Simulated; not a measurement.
**Collinear magnetic orders of EuCuBi**

Wanted: the moments of EuCuBi and the energy of each order that was tried.

Main program and level: unnamed code; PBE with U = 6 eV on Eu f; plane-wave spin-polarised DFT, collinear, PAW, self-consistent single point; PAW set soft_1.

This is a report of a sequence of runs, with most program output left out.

## Step 1: The structure

Symmetry: P6_3/mmc, No. 194, hexagonal system. Conventional cell: a = 4.668 Å, b = 4.668 Å, c = 8.587 Å, α = 90.00°, β = 90.00°, γ = 120.00°. Eu has 6 Bi at 3.45 Å and 6 Cu at 3.45 Å nearest. Nearest to Cu lie 3 Bi at 2.70 Å and 6 Eu at 3.45 Å. Bi has 3 Cu at 2.70 Å and 6 Eu at 3.45 Å nearest. Farther neighbours are not listed.

## Step 2: Order 1, typed as ferro ++

The first start has every moment pointing the same way.

File input.yaml:

```yaml
crystal:
  lattice:
    - [4.6680521653, 0.0, 0.0]
    - [-2.3340260827, 4.0426517614, 0.0]
    - [0.0, 0.0, 8.587256]
  atoms:
    - { symbol: Eu, position: [0.0, 0.0, 0.5], spin: 7.0 }
    - { symbol: Eu, position: [0.0, 0.0, 0.0], spin: 7.0 }
    - { symbol: Cu, position: [0.33333333, 0.66666667, 0.75] }
    - { symbol: Cu, position: [0.66666667, 0.33333333, 0.25] }
    - { symbol: Bi, position: [0.66666667, 0.33333333, 0.75] }
    - { symbol: Bi, position: [0.33333333, 0.66666667, 0.25] }
magnetization:
  spin_polarized: true
kpoints:
  mp_grid: { grid: [8, 8, 4] }
hamiltonian:
  xc: pbe
  hubbard:
    sites: [{ species: Eu, l: f, u_eff: 6.0 }]
    projectors: ortho-atomic
  pseudopotentials: { kind: paw, paw: { folder: soft_1 } }
scf:
  occupations: { method: fermi_dirac, width: 0.05 }
  lower_state_search: "off"
checkpoint:
  write: ground.run
  compress: false
  write_wavefunctions: false
  write_every: 100000
```

Launch:

```console
$ dft run input.yaml --threads 4 --pin off --max-ram 15360MiB --backend cpu --events-out ev --progress --plain --runs-dir out
```

Elapsed: 20 s, on 4 threads of Arm Neoverse V1, shared host; peak memory 0.97 GiB; 75 s of CPU time.

Site moment by atom:

| atom | site moment (μB) |
| --- | --- |
| Eu1 | 6.96 |
| Eu2 | 6.96 |
| Cu3 | -0.02 |
| Cu4 | -0.02 |
| Bi5 | -0.03 |
| Bi6 | -0.03 |

The run ends ferromagnetic, with moments up to 6.96 μB.

## Step 3: Start 2: antiferro +−

Now an order with opposed moments, at the same cutoff and smearing.

Changes to input.yaml since step 2:

```diff
@@ -7,3 +7,3 @@
     - { symbol: Eu, position: [0.0, 0.0, 0.5], spin: 7.0 }
-    - { symbol: Eu, position: [0.0, 0.0, 0.0], spin: 7.0 }
+    - { symbol: Eu, position: [0.0, 0.0, 0.0], spin: -7.0 }
     - { symbol: Cu, position: [0.33333333, 0.66666667, 0.75] }
```

Elapsed: 25 s, on 4 threads; peak memory 1.1 GiB; 1.7 min of CPU time.

Site moment by atom:

| atom | site moment (μB) |
| --- | --- |
| Eu1 | 6.98 |
| Eu2 | -6.98 |
| Cu3 | 0.00 |
| Cu4 | 0.00 |
| Bi5 | 0.00 |
| Bi6 | 0.00 |

The run ends antiferromagnetic, with moments up to 6.98 μB, 0.469 meV an atom below the first run in free energy.

## Step 4: Order 3, typed as antiferro q=(0,0,1/2) +−+−

Wavevectors q are in fractions of the reciprocal vectors of the first cell as typed.

This order needs a doubled cell of 12 atoms.

input.yaml, the sections that differ from step 3:

```yaml
crystal:
  lattice:
    - [4.6680521653, 0.0, 0.0]
    - [-2.3340260827, 4.0426517614, 0.0]
    - [0.0, 0.0, 17.174512]
  atoms:
    - { symbol: Eu, position: [0.0, 0.0, 0.25], spin: 7.0 }
    - { symbol: Eu, position: [0.0, 0.0, 0.75], spin: -7.0 }
    - { symbol: Eu, position: [0.0, 0.0, 0.0], spin: 7.0 }
    - { symbol: Eu, position: [0.0, 0.0, 0.5], spin: -7.0 }
    - { symbol: Cu, position: [0.33333333, 0.66666667, 0.375] }
    - { symbol: Cu, position: [0.33333333, 0.66666667, 0.875] }
    - { symbol: Cu, position: [0.66666667, 0.33333333, 0.125] }
    - { symbol: Cu, position: [0.66666667, 0.33333333, 0.625] }
    - { symbol: Bi, position: [0.66666667, 0.33333333, 0.375] }
    - { symbol: Bi, position: [0.66666667, 0.33333333, 0.875] }
    - { symbol: Bi, position: [0.33333333, 0.66666667, 0.125] }
    - { symbol: Bi, position: [0.33333333, 0.66666667, 0.625] }
kpoints:
  mp_grid: { grid: [8, 8, 2] }
# magnetization, hamiltonian, scf, checkpoint: as in step 3
```

It took 63 s on 4 threads; peak memory 2 GiB.

Site moment by atom:

| atom | site moment (μB) |
| --- | --- |
| Eu1 | 6.97 |
| Eu2 | -6.97 |
| Eu3 | 6.97 |
| Eu4 | -6.97 |
| Cu5 | 0.00 |
| Cu6 | 0.00 |
| Cu7 | -0.02 |
| Cu8 | 0.02 |
| Bi9 | 0.00 |
| Bi10 | 0.00 |
| Bi11 | -0.02 |
| Bi12 | 0.02 |

The run ends antiferromagnetic, with moments up to 6.97 μB, 0.447 meV an atom below the first run in free energy.

## Step 5: Start 4: antiferro q=(0,1/2,0) +−−+

The density is converged from the given moments; the state reached depends on that start.

The cell is doubled to 12 atoms to hold this order.

This run holds the same structure in another cell (b 4.668 → 9.336 Å, c 17.175 → 8.587 Å).

input.yaml, the sections that differ from step 4:

```yaml
crystal:
  lattice:
    - [4.6680521653, 0.0, 0.0]
    - [-4.6680521654, 8.0853035228, 0.0]
    - [0.0, 0.0, 8.587256]
  atoms:
    - { symbol: Eu, position: [0.0, 0.0, 0.5], spin: 7.0 }
    - { symbol: Eu, position: [0.0, 0.5, 0.5], spin: -7.0 }
    - { symbol: Eu, position: [0.0, 0.0, 0.0], spin: -7.0 }
    - { symbol: Eu, position: [0.0, 0.5, 0.0], spin: 7.0 }
    - { symbol: Cu, position: [0.33333333, 0.333333335, 0.75] }
    - { symbol: Cu, position: [0.33333333, 0.833333335, 0.75] }
    - { symbol: Cu, position: [0.66666667, 0.166666665, 0.25] }
    - { symbol: Cu, position: [0.66666667, 0.666666665, 0.25] }
    - { symbol: Bi, position: [0.66666667, 0.166666665, 0.75] }
    - { symbol: Bi, position: [0.66666667, 0.666666665, 0.75] }
    - { symbol: Bi, position: [0.33333333, 0.333333335, 0.25] }
    - { symbol: Bi, position: [0.33333333, 0.833333335, 0.25] }
kpoints:
  mp_grid: { grid: [8, 4, 4] }
# magnetization, hamiltonian, scf, checkpoint: as in step 4
```

Elapsed: 60 s, on 4 threads; peak memory 3.1 GiB; 4 min of CPU time.

The run ends antiferromagnetic, with moments up to 6.97 μB.

## Step 6: Run 5 (antiferro q=(0,1/2,0) +−+−)

The cell is doubled to 12 atoms to hold this order.

Changes to input.yaml since step 5:

```diff
@@ -8,4 +8,4 @@
     - { symbol: Eu, position: [0.0, 0.5, 0.5], spin: -7.0 }
-    - { symbol: Eu, position: [0.0, 0.0, 0.0], spin: -7.0 }
-    - { symbol: Eu, position: [0.0, 0.5, 0.0], spin: 7.0 }
+    - { symbol: Eu, position: [0.0, 0.0, 0.0], spin: 7.0 }
+    - { symbol: Eu, position: [0.0, 0.5, 0.0], spin: -7.0 }
     - { symbol: Cu, position: [0.33333333, 0.333333335, 0.75] }
```

Elapsed: 61 s, on 4 threads; peak memory 3.1 GiB.

The run ends antiferromagnetic, with moments up to 6.97 μB, 0.547 meV an atom below the first run in free energy.

## Step 7: Energies of the orders

Lowest of the starts tried; no proof of the ground state. Ranking, by row:

| typed order | final state | order kept | energy over the lowest (meV an atom) | energy (meV a magnetic atom) | largest moment (μB) | net moment (μB a cell) | atoms |
| --- | --- | --- | --- | --- | --- | --- | --- |
| antiferro q=(0,1/2,0) +-+- | antiferromagnetic | yes | 0 | 0 | 6.974 | 0 | 12 |
| antiferro +- | antiferromagnetic | yes | 0.078 | 0.235 | 6.976 | 0 | 6 |
| antiferro q=(0,0,1/2) +-+- | antiferromagnetic | yes | 0.101 | 0.302 | 6.971 | 0 | 12 |
| ferro ++ | ferromagnetic | yes | 0.547 | 1.642 | 6.961 | 14.04 | 6 |
| antiferro q=(0,1/2,0) +--+ | antiferromagnetic | yes | 0.565 | 1.694 | 6.97 | 0 | 12 |

## Step 8: Against a Heisenberg model

Couplings from a run on the lowest state (constrained moments), the nearest shells, then any above a tenth of the largest J:

| pair | distance (Å) | mean J (meV) | range within the shell (meV) |
| --- | --- | --- | --- |
| Eu–Eu | 4.29 | 0.217 | 0 |
| Eu–Eu | 4.67 | 0.0704 | 0.060 |
| Eu–Eu | 6.34 | -0.123 | 0.027 |
| Eu–Eu | 8.09 | -0.0412 | 0 |
| Eu–Eu | 8.59 | 0.0239 | 0 |
| Eu–Eu | 9.15 | 0.0284 | 0 |
| Eu–Eu | 9.34 | 0.0247 | 0 |
| Eu–Eu | 9.77 | -0.0144 | 0 |

With E = −Σ J e·e over ordered pairs, summed pair by pair out to 10.28 Å, the orders cost (meV a magnetic atom):

| typed order | self-consistent | from the couplings |
| --- | --- | --- |
| antiferro q=(0,1/2,0) +-+- | 0.0 | 0.0 |
| antiferro +- | 0.2 | 0.7 |
| antiferro q=(0,0,1/2) +-+- | 0.3 | 1.0 |
| ferro ++ | 1.6 | 1.8 |
| antiferro q=(0,1/2,0) +--+ | 1.7 | 2.2 |

## Step 9: Outcome

```json
{"lowest state found": "antiferromagnetic (typed antiferro q=(0,1/2,0) +−+−)", "largest site moment in that state": "6.97 μB", "net moment a cell in that state": "0 μB", "next state": "antiferromagnetic, 0.235 meV a magnetic atom higher"}
```

In words: Of the runs that finished, the antiferromagnetic state from the start «antiferro q=(0,1/2,0) +−+−» lies lowest, with moments up to 6.97 μB, 0.23 meV a magnetic atom below the next, another antiferromagnetic state. The two lowest states lie so close that the mesh, the functional or spin–orbit coupling could swap them. The moments on Eu change by no more than 1 % between the orders, so they keep their size. The couplings rank the orders as the self-consistent runs do; the largest miss is 0.705 meV, on an order at 0.302 meV. These are free energies at a smearing of 0.05 eV; extrapolated to zero width the step to the next state is 0.297 meV a magnetic atom.

What this leaves open: Only free energies at a smearing of 0.05 eV are compared; with states at the Fermi level the differences shift at zero width. Only 5 distinct collinear end states were compared; further patterns, canted and longer-period orders are not in the ranking. The cell is a computed entry of a database, at its computed volume; whether it is the phase that this substance takes at low temperature was not checked, so the results belong to this structure alone. The program's own search for lower states was off in the run that this rests on. The 4f shell is half filled, so it carries no orbital moment to first order.

[Logs and program files are shortened in this print: banners, set-up blocks, solver, clock and traceback lines can be left out without a mark of their own.]

[Logs are printed without paths, hosts, clocks, repeated set-up lines and the standing remarks that a program may print on its own settings, such as how far it seeks lower states.]

[Hosts, paths, dates, database ids (printed as entryN), source tags and the programs' standing remarks are cut or masked in the printed files.]

[Where a cell is said to come from a database of computed structures, the database is the Materials Project.]
